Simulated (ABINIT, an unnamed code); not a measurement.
# Dysprosium (P6_3/mmc): electron-phonon coupling, part 3 of 6

Aim: phonons of metallic Dysprosium (P6_3/mmc) and how strongly they couple to the electrons.

ABINIT 10.8.3; DFT PBEsol, scalar-relativistic, plane waves, PseudoDojo norm-conserving, 4f in core pseudopotentials (the lanthanide files made for PBE).

So far. Step 4 (Ground state): The cell stands at -1.7 GPa: the relaxation ran with a smoothed and higher cutoff, and the difference is a stress of the finite basis. Step 5 (Linear response at Γ): The acoustic modes at Γ come out as far as 1.1 cm⁻¹ from zero, where they should vanish, a small numerical error. The relaxed cell has a = 3.531, c = 5.546 Å (conventional setting).

### Step 7. Dispersion

anaddb transforms the dynamical matrices to force constants and back along the path; points of the mesh come back as solved, but for the sum rule and, in polar crystals, the LO-TO term at Γ; the rest is interpolation.

File anaddb.abi:

```
ddb_filepath "all_DDB"
output_file "anaddb.abo"
outdata_prefix "anaddb"
ifcflag 1
ngqpt 3 3 2
nqshft 1
q1shft 0.0 0.0 0.0
asr 1
chneut 0
dipdip 0
dipquad 0
quadquad 0
enunit 0
eivec 0
nph1l 93
qph1l 
    0.0 0.0 0.0 1.0
    0.05 0.0 0.0 1.0
    0.1 0.0 0.0 1.0
    0.15 0.0 0.0 1.0
    0.2 0.0 0.0 1.0
    0.25 0.0 0.0 1.0
    0.3 0.0 0.0 1.0
    0.35 0.0 0.0 1.0
    0.4 0.0 0.0 1.0
    0.45 0.0 0.0 1.0
    0.5 0.0 0.0 1.0
    0.48333333 0.03333333 0.0 1.0
    0.46666667 0.06666667 0.0 1.0
    0.45 0.1 0.0 1.0
    0.43333333 0.13333333 0.0 1.0
    0.41666667 0.16666667 0.0 1.0
    0.4 0.2 0.0 1.0
    0.38333333 0.23333333 0.0 1.0
    0.36666667 0.26666667 0.0 1.0
    0.35 0.3 0.0 1.0
    0.33333333 0.33333333 0.0 1.0
    0.3 0.3 0.0 1.0
    0.26666667 0.26666667 0.0 1.0
    0.23333333 0.23333333 0.0 1.0
    0.2 0.2 0.0 1.0
    0.16666667 0.16666667 0.0 1.0
    0.13333333 0.13333333 0.0 1.0
    0.1 0.1 0.0 1.0
    0.06666667 0.06666667 0.0 1.0
    0.03333333 0.03333333 0.0 1.0
    0.0 0.0 0.0 1.0
    0.0 0.0 0.05 1.0
    0.0 0.0 0.1 1.0
    0.0 0.0 0.15 1.0
    0.0 0.0 0.2 1.0
    0.0 0.0 0.25 1.0
    0.0 0.0 0.3 1.0
    0.0 0.0 0.35 1.0
    0.0 0.0 0.4 1.0
    0.0 0.0 0.45 1.0
    0.0 0.0 0.5 1.0
    0.05 0.0 0.5 1.0
    0.1 0.0 0.5 1.0
    0.15 0.0 0.5 1.0
    0.2 0.0 0.5 1.0
    0.25 0.0 0.5 1.0
    0.3 0.0 0.5 1.0
    0.35 0.0 0.5 1.0
    0.4 0.0 0.5 1.0
    0.45 0.0 0.5 1.0
    0.5 0.0 0.5 1.0
    0.48333333 0.03333333 0.5 1.0
    0.46666667 0.06666667 0.5 1.0
    0.45 0.1 0.5 1.0
    0.43333333 0.13333333 0.5 1.0
    0.41666667 0.16666667 0.5 1.0
    0.4 0.2 0.5 1.0
    0.38333333 0.23333333 0.5 1.0
    0.36666667 0.26666667 0.5 1.0
    0.35 0.3 0.5 1.0
    0.33333333 0.33333333 0.5 1.0
    0.3 0.3 0.5 1.0
    0.26666667 0.26666667 0.5 1.0
    0.23333333 0.23333333 0.5 1.0
    0.2 0.2 0.5 1.0
    0.16666667 0.16666667 0.5 1.0
    0.13333333 0.13333333 0.5 1.0
    0.1 0.1 0.5 1.0
    0.06666667 0.06666667 0.5 1.0
    0.03333333 0.03333333 0.5 1.0
    0.0 0.0 0.5 1.0
    0.5 0.0 0.5 1.0
    0.5 0.0 0.45 1.0
    0.5 0.0 0.4 1.0
    0.5 0.0 0.35 1.0
    0.5 0.0 0.3 1.0
    0.5 0.0 0.25 1.0
    0.5 0.0 0.2 1.0
    0.5 0.0 0.15 1.0
    0.5 0.0 0.1 1.0
    0.5 0.0 0.05 1.0
    0.5 0.0 0.0 1.0
    0.33333333 0.33333333 0.5 1.0
    0.33333333 0.33333333 0.45 1.0
    0.33333333 0.33333333 0.4 1.0
    0.33333333 0.33333333 0.35 1.0
    0.33333333 0.33333333 0.3 1.0
    0.33333333 0.33333333 0.25 1.0
    0.33333333 0.33333333 0.2 1.0
    0.33333333 0.33333333 0.15 1.0
    0.33333333 0.33333333 0.1 1.0
    0.33333333 0.33333333 0.05 1.0
    0.33333333 0.33333333 0.0 1.0
```

File mrgddb.in:

```
all_DDB
merged
6
dfpt_gammao_DDB
dfpt_qo_DS1_DDB
dfpt_qo_DS2_DDB
dfpt_qo_DS3_DDB
dfpt_qo_DS4_DDB
dfpt_qo_DS5_DDB
```

On the command line:

```bash
$ mrgddb < mrgddb.in > mrgddb.log
$ OMP_NUM_THREADS=1 anaddb anaddb.abi > anaddb.log
```

Numbers of over 12 decimals in the logs are rounded to 6 here.

anaddb.abo, the main output file:

```text
[banners, grids, parts of the stress and lines that vanish by symmetry left out]
-outvars_anaddb: echo values of input variables ----------------------

 Flags :
[...]
Phonon wavevector (reduced coordinates) :  0.00000  0.00000  0.00000
 Phonon energies in Hartree :
[...]
Phonon frequencies in cm-1    :
-  0.000000E+00  0.000000E+00  0.000000E+00  6.227831E+01  6.227831E+01
-  1.085222E+02
[...]
Phonon wavevector (reduced coordinates) :  0.05000  0.00000  0.00000
 Phonon energies in Hartree :
[...]
Phonon frequencies in cm-1    :
-  1.025196E+01  1.045107E+01  1.576860E+01  6.337904E+01  6.381993E+01
-  1.086145E+02
[...]
Phonon wavevector (reduced coordinates) :  0.10000  0.00000  0.00000
 Phonon energies in Hartree :
[...]
Phonon frequencies in cm-1    :
-  1.998032E+01  2.046107E+01  3.109111E+01  6.644278E+01  6.801593E+01
-  1.088131E+02
[...]
Phonon wavevector (reduced coordinates) :  0.15000  0.00000  0.00000
 Phonon energies in Hartree :
[...]
Phonon frequencies in cm-1    :
-  2.873786E+01  2.963873E+01  4.554277E+01  7.086888E+01  7.386090E+01
-  1.089171E+02
[...]
Phonon wavevector (reduced coordinates) :  0.20000  0.00000  0.00000
 Phonon energies in Hartree :
[...]
Phonon frequencies in cm-1    :
-  3.621101E+01  3.768582E+01  5.874191E+01  7.593136E+01  8.027784E+01
-  1.086887E+02
[...]
Phonon wavevector (reduced coordinates) :  0.25000  0.00000  0.00000
 Phonon energies in Hartree :
[...]
Phonon frequencies in cm-1    :
-  4.224453E+01  4.442582E+01  7.037015E+01  8.097208E+01  8.641674E+01
-  1.079553E+02
  Phonon wavevector (reduced coordinates) :  0.30000  0.00000  0.00000
 Phonon energies in Hartree :
[...]
Phonon frequencies in cm-1    :
-  4.683323E+01  4.980862E+01  8.018744E+01  8.549499E+01  9.171614E+01
-  1.066909E+02
  Phonon wavevector (reduced coordinates) :  0.35000  0.00000  0.00000
 Phonon energies in Hartree :
[...]
Phonon frequencies in cm-1    :
-  5.009043E+01  5.388312E+01  8.803949E+01  8.918306E+01  9.585337E+01
-  1.050574E+02
  Phonon wavevector (reduced coordinates) :  0.40000  0.00000  0.00000
 Phonon energies in Hartree :
[...]
Phonon frequencies in cm-1    :
-  5.220129E+01  5.673941E+01  9.186984E+01  9.385760E+01  9.866250E+01
-  1.033922E+02
  Phonon wavevector (reduced coordinates) :  0.45000  0.00000  0.00000
 Phonon energies in Hartree :
[...]
Phonon frequencies in cm-1    :
-  5.336501E+01  5.844403E+01  9.349036E+01  9.764155E+01  1.000612E+02
-  1.021310E+02
  Phonon wavevector (reduced coordinates) :  0.50000  0.00000  0.00000
 Phonon energies in Hartree :
[...]
Phonon frequencies in cm-1    :
-  5.373392E+01  5.901346E+01  9.403059E+01  9.919685E+01  1.002324E+02
-  1.016584E+02
  Phonon wavevector (reduced coordinates) :  0.48333  0.03333  0.00000
 Phonon energies in Hartree :
[...]
Phonon frequencies in cm-1    :
-  5.424934E+01  5.921178E+01  9.351224E+01  9.911258E+01  1.005552E+02
-  1.013476E+02
  Phonon wavevector (reduced coordinates) :  0.46667  0.06667  0.00000
 Phonon energies in Hartree :
[...]
Phonon frequencies in cm-1    :
-  5.573900E+01  5.980837E+01  9.220651E+01  9.886475E+01  1.004257E+02
-  1.012884E+02
  Phonon wavevector (reduced coordinates) :  0.45000  0.10000  0.00000
 Phonon energies in Hartree :
[...]
Phonon frequencies in cm-1    :
-  5.804823E+01  6.080685E+01  9.047379E+01  9.846822E+01  9.892326E+01
-  1.021121E+02
[...]
Phonon wavevector (reduced coordinates) :  0.10000  0.00000  0.50000
 Phonon energies in Hartree :
[...]
Phonon frequencies in cm-1    :
-  5.031022E+01  5.031022E+01  5.277766E+01  5.277766E+01  8.418477E+01
-  8.418477E+01
  Phonon wavevector (reduced coordinates) :  0.15000  0.00000  0.50000
 Phonon energies in Hartree :
[...]
Phonon frequencies in cm-1    :
-  5.459330E+01  5.459330E+01  5.831951E+01  5.831951E+01  8.571398E+01
-  8.571398E+01
  Phonon wavevector (reduced coordinates) :  0.20000  0.00000  0.50000
 Phonon energies in Hartree :
[...]
Phonon frequencies in cm-1    :
-  5.922944E+01  5.922944E+01  6.253230E+01  6.253230E+01  8.902267E+01
-  8.902267E+01
  Phonon wavevector (reduced coordinates) :  0.25000  0.00000  0.50000
 Phonon energies in Hartree :
[...]
Phonon frequencies in cm-1    :
-  6.358424E+01  6.358424E+01  6.467054E+01  6.467054E+01  9.400832E+01
-  9.400832E+01
  Phonon wavevector (reduced coordinates) :  0.30000  0.00000  0.50000
 Phonon energies in Hartree :
[...]
Phonon frequencies in cm-1    :
-  6.536784E+01  6.536784E+01  6.726869E+01  6.726869E+01  9.954700E+01
-  9.954700E+01
  Phonon wavevector (reduced coordinates) :  0.35000  0.00000  0.50000
 Phonon energies in Hartree :
[...]
Phonon frequencies in cm-1    :
-  6.542212E+01  6.542212E+01  7.010552E+01  7.010552E+01  1.045596E+02
-  1.045596E+02
[...]
Phonon wavevector (reduced coordinates) :  0.33333  0.33333  0.05000
 Phonon energies in Hartree :
[...]
Phonon frequencies in cm-1    :
-  7.347289E+01  7.347289E+01  8.238374E+01  8.238374E+01  9.498233E+01
-  1.049301E+02
  Phonon wavevector (reduced coordinates) :  0.33333  0.33333  0.00000
 Phonon energies in Hartree :
[...]
Phonon frequencies in cm-1    :
-  7.789465E+01  7.789465E+01  7.811004E+01  7.811004E+01  9.495189E+01
-  1.050206E+02
-
```

Read from the output:

- lowest frequency on the path: 0 cm⁻¹

Anaddb. Phonon branches along the path, in cm⁻¹:

```
    point  branch 1  branch 2  branch 3  branch 4  branch 5  branch 6
        Γ         0         0         0        62        62       108
  halfway        42        44        70        81        86       108
        M        54        59        94        99       100       102
  halfway        64        64        86        94        97       104
        K        78        78        78        78        95       105
  halfway        49        57        65        89        90       106
        Γ         0         0         0        62        62       108
  halfway        26        26        48        58        58       103
        A        46        46        46        46        84        84
  halfway        64        64        65        65        94        94
        L        65        65        74        74       112       112
  halfway        52        52        88        88       109       109
        H        44        44        99        99       104       104
  halfway        57        57        75        75        97        97
        A        46        46        46        46        84        84
jump to L        65        65        74        74       112       112
  halfway        57        59        84        88       105       111
        M        54        59        94        99       100       102
jump to H        44        44        99        99       104       104
  halfway        56        56        96        97        97       103
        K        78        78        78        78        95       105
```

The phonon branches as a text plot (rows in cm⁻¹):

```
    110 |****             ******         *****           ***
    105 |    ***   ***** *      *       *     ****        *  * **
    101 |      ****     *              *       *  *        ****
     96 |     *** *******        *    *       * *  *        *****
     91 |    *** * *   * *                   *   *  *      *   *
     87 |    **   *** *  *        *  *      *        **   *
     82 |   **      *     *        **             *    ****     *
     77 |   *        ***   *      *        *       *     *
     73 |  *        * ***  *             **                     *
     68 | *        *   *    *          **           *
     63 |*        *      *   *** *    *****          *   *     *
     58 |   *  ***      ***     *    *     *       **    ****
     54 |     ****               *  **      *     *  **    ** *
     49 |    **          ***    * ***        *   *    **
     44 |  *              *       *           ***       *    *
     40 |   *
     35 |   *              **    *
     30 | **
     26 |                   *   *
     21 | *                    *
     16 |*                   *
     12 |*                   * *
      7 |
      2 |                     *
         Γ      M    K        Γ   A       L    H       A|L M|H  K
```

All branches are real along the path.

### Step 8. Sums over the zone

Sums over the zone need many more wavevectors than were solved, so the interpolation is sampled on a dense mesh.

File anaddb.abi:

```
ddb_filepath "all_DDB"
output_file "anaddb.abo"
outdata_prefix "anaddb"
ifcflag 1
ngqpt 3 3 2
nqshft 1
q1shft 0.0 0.0 0.0
asr 1
chneut 0
dipdip 0
dipquad 0
quadquad 0
prtdos 2
ng2qpt 15 15 8
dosdeltae 4.5563e-06
ntemper 11
temperinc 100.0
tempermin 0.0
```

On the command line:

```bash
$ OMP_NUM_THREADS=1 anaddb anaddb.abi > anaddb.log
```

anaddb.abo, the main output file:

```text
-outvars_anaddb: echo values of input variables ----------------------

 Flags :
     ifcflag         1
 Miscellaneous information :
         asr         1
      chneut         0
 Interatomic Force Constants Inputs :
      dipdip         0
     dipquad         0
    quadquad         0
      ifcana         0
      ifcout         0
 Description of grid 1 :
        brav         1
       ngqpt         3         3         2
      nqshft         1
      q1shft
                     0.00000000E+00  0.00000000E+00  0.00000000E+00
 Phonon DOS information :
   dosdeltae  4.55630000E-06
    dossmear  4.55633525E-06
 Description of grid 2 (Fourier interp. or BZ sampling):
      ng2qpt        15        15         8
      ngrids         4
      q2shft         0.00000000E+00  0.00000000E+00  0.00000000E+00

================================================================================

 read the DDB information and perform some checks

  ==== Info on the Cryst% object ====
 Real(R)+Recip(G) space primitive vectors, cartesian coordinates (Bohr,Bohr^-1):
 R(1)=  6.6734701  0.0000000  0.0000000  G(1)=  0.1498471  0.0865143  0.0000000
 R(2)= -3.3367351  5.7793947  0.0000000  G(2)=  0.0000000  0.1730285  0.0000000
 R(3)=  0.0000000  0.0000000 10.4797455  G(3)=  0.0000000  0.0000000  0.0954222
 Unit cell volume ucvol=  4.0418930E+02 bohr^3
 Angles (23,13,12)=  9.00000000E+01  9.00000000E+01  1.20000000E+02 degrees
 Time-reversal symmetry is present
 Reduced atomic positions [iatom, xred, symbol]:
    1)    0.3333333  0.6666667  0.2500000  Dy
    2)    0.6666667  0.3333333  0.7500000  Dy

 DDB file with 6 blocks has been read.

================================================================================

 Calculation of the interatomic forces

       Homogeneous q point set in the B.Z.
 Grid q points  :       18
  1)   0.00000000E+00  0.00000000E+00  0.00000000E+00
  2)   3.33333333E-01  0.00000000E+00  0.00000000E+00
  3)  -3.33333333E-01  0.00000000E+00  0.00000000E+00
  4)   0.00000000E+00  3.33333333E-01  0.00000000E+00
  5)   3.33333333E-01  3.33333333E-01  0.00000000E+00
  6)  -3.33333333E-01  3.33333333E-01  0.00000000E+00
  7)   0.00000000E+00 -3.33333333E-01  0.00000000E+00
  8)   3.33333333E-01 -3.33333333E-01  0.00000000E+00
  9)  -3.33333333E-01 -3.33333333E-01  0.00000000E+00
 10)   0.00000000E+00  0.00000000E+00  5.00000000E-01
 11)   3.33333333E-01  0.00000000E+00  5.00000000E-01
 12)  -3.33333333E-01  0.00000000E+00  5.00000000E-01
 13)   0.00000000E+00  3.33333333E-01  5.00000000E-01
 14)   3.33333333E-01  3.33333333E-01  5.00000000E-01
 15)  -3.33333333E-01  3.33333333E-01  5.00000000E-01
 16)   0.00000000E+00 -3.33333333E-01  5.00000000E-01
 17)   3.33333333E-01 -3.33333333E-01  5.00000000E-01
 18)  -3.33333333E-01 -3.33333333E-01  5.00000000E-01

 The interatomic forces have been obtained

================================================================================

 Calculation of phonon density of states

 Average speed of sound partial sums:     0.9351627126E-03 (at units)
-                                   =           2.0458 [km/s]

 Debye frequency from partial sums:     0.4929950613E-03 (Ha)
-                                 =     0.3243751678E+01 (THz)
-Debye temperature from partial sums:     0.1556755277E+03 (K)

 Average speed of sound:     0.9907680143E-03 (at units)
-                      =           2.1675 [km/s]

 Debye frequency from DOS:     0.5223088254E-03 (Ha)
-                        =     0.3436626980E+01 (THz)
-Debye temperature from DOS:     0.1649320823E+03 (K)

-
```

This step gave:

```
share of modes beyond 3i cm⁻¹ on the dense interpolated mesh : 0
zero-point energy per atom                                   : 14.4 meV
heat capacity at 300 K                                       : 24.64 J/(mol atoms K)
vibrational entropy at 300 K                                 : 50.91 J/(mol atoms K)
```

The phonon density of states has structure finer than the step of the table below, so its rows give means over 5 cm⁻¹, whole bins alone (the curve runs from -30 to 139 cm⁻¹). Peaks (cm⁻¹: height): 54.0: 0.109, 81.0: 0.0952, 106.0: 0.188.

Tetrahedra. Table of phonon density of states by wavenumber; means over each step:

wavenumber (cm⁻¹), phonon density of states (1/cm⁻¹/cell) and a bar:
```
        0      0.000 
        5      0.000 
       10      0.000 
       15      0.001 
       20      0.003 #
       25      0.005 #
       30      0.007 #
       35      0.011 ##
       40      0.018 ###
       45      0.041 ########
       50      0.094 ##################
       55      0.095 ###################
       60      0.084 ################
       65      0.077 ###############
       70      0.061 ############
       75      0.071 ##############
       80      0.091 ##################
       85      0.080 ################
       90      0.086 #################
       95      0.086 #################
      100      0.082 ################
      105      0.153 ##############################
      110      0.048 #########
      115      0.000 
      120      0.000
```

Harmonic thermodynamic functions per atom, summed over the density of states scaled to three modes an atom; melting is ignored. Thermodynamic functions:

| T (K) | F_vib (meV/atom) | S (J/mol-atom/K) | C_V (J/mol-atom/K) |
| --- | --- | --- | --- |
| 0 | 14.4 | 0 | 0 |
| 50 | 12.52 | 10.84 | 16.68 |
| 100 | 3.07 | 24.69 | 22.38 |
| 200 | -31.83 | 40.99 | 24.26 |
| 300 | -79.78 | 50.91 | 24.64 |
| 400 | -136.4 | 58.02 | 24.77 |
| 500 | -199.5 | 63.55 | 24.83 |
| 600 | -267.8 | 68.08 | 24.87 |
| 700 | -340.4 | 71.92 | 24.89 |
| 800 | -416.7 | 75.24 | 24.9 |
| 900 | -496.2 | 78.18 | 24.91 |
| 1000 | -578.6 | 80.8 | 24.92 |

At 300 K the heat capacity has reached 99 % of the Dulong-Petit value.

### Step 9. Levels on a dense mesh

The coupling is a sum over pairs of states at the Fermi level and needs a much denser mesh than the density does.

File nscf.abi:

```
# bands on a dense mesh
iscf -2
getden_filepath "gso_DEN"
tolwfr 1.0d-16
nbdbuf 2
prtwf 1

# basis, mesh and filling
ecut 19.0
ixc -116133
ngkpt 18 18 12
nshiftk 1
shiftk 0.0 0.0 0.0
istwfk *1
occopt 7
tsmear 0.01
nband 18
nstep 100
diemac 1000000.0
prtebands 0
prtgsr 0

# cell and atoms
acell 6.673470139 6.673470139 10.47974551
rprim 
    1.0 0.0 0.0
    -0.5 0.8660254038 0.0
    0.0 0.0 1.0
ntypat 1
znucl 66
natom 2
typat 1 1
xred 
    1/3 2/3 0.25
    2/3 1/3 0.75
pp_dirpath "./pseudo"
pseudos "Dy.upf"
```

On the command line:

```bash
$ OMP_NUM_THREADS=1 mpirun -n 4 abinit nscf.abi > nscf.log
```

nscf.abo, the main output file:

```text
[banners, grids, parts of the stress and lines that vanish by symmetry left out]
- input  file    -> nscf.abi
- output file    -> nscf.abo
- root for input  files -> nscfi
[...]
Symmetries : space group P6_3/m m c (#194); Bravais hP (primitive hexag.)
[...]
mpw =        1640          nfft =       40500          nkpt =         259
[...]
== DATASET  1 ==================================================================
[...]
cutoff_energies: {ecut:  19.0, pawecutdg:  -1.0, }
[...]
-outvars: echo values of variables after computation
            acell      6.6734701390E+00  6.6734701390E+00  1.0479745510E+01 Bohr
================================================================================
```

[end of part 3 of 6]

[Host names and launcher messages were left out of these logs when they were recorded.]

[Logs are printed without paths, hosts, clocks, repeated set-up lines and the standing remarks that a program may print on its own settings, such as how far it seeks lower states.]

[Hosts, paths, dates, database ids (printed as entryN), source tags and the programs' standing remarks are cut or masked in the printed files.]
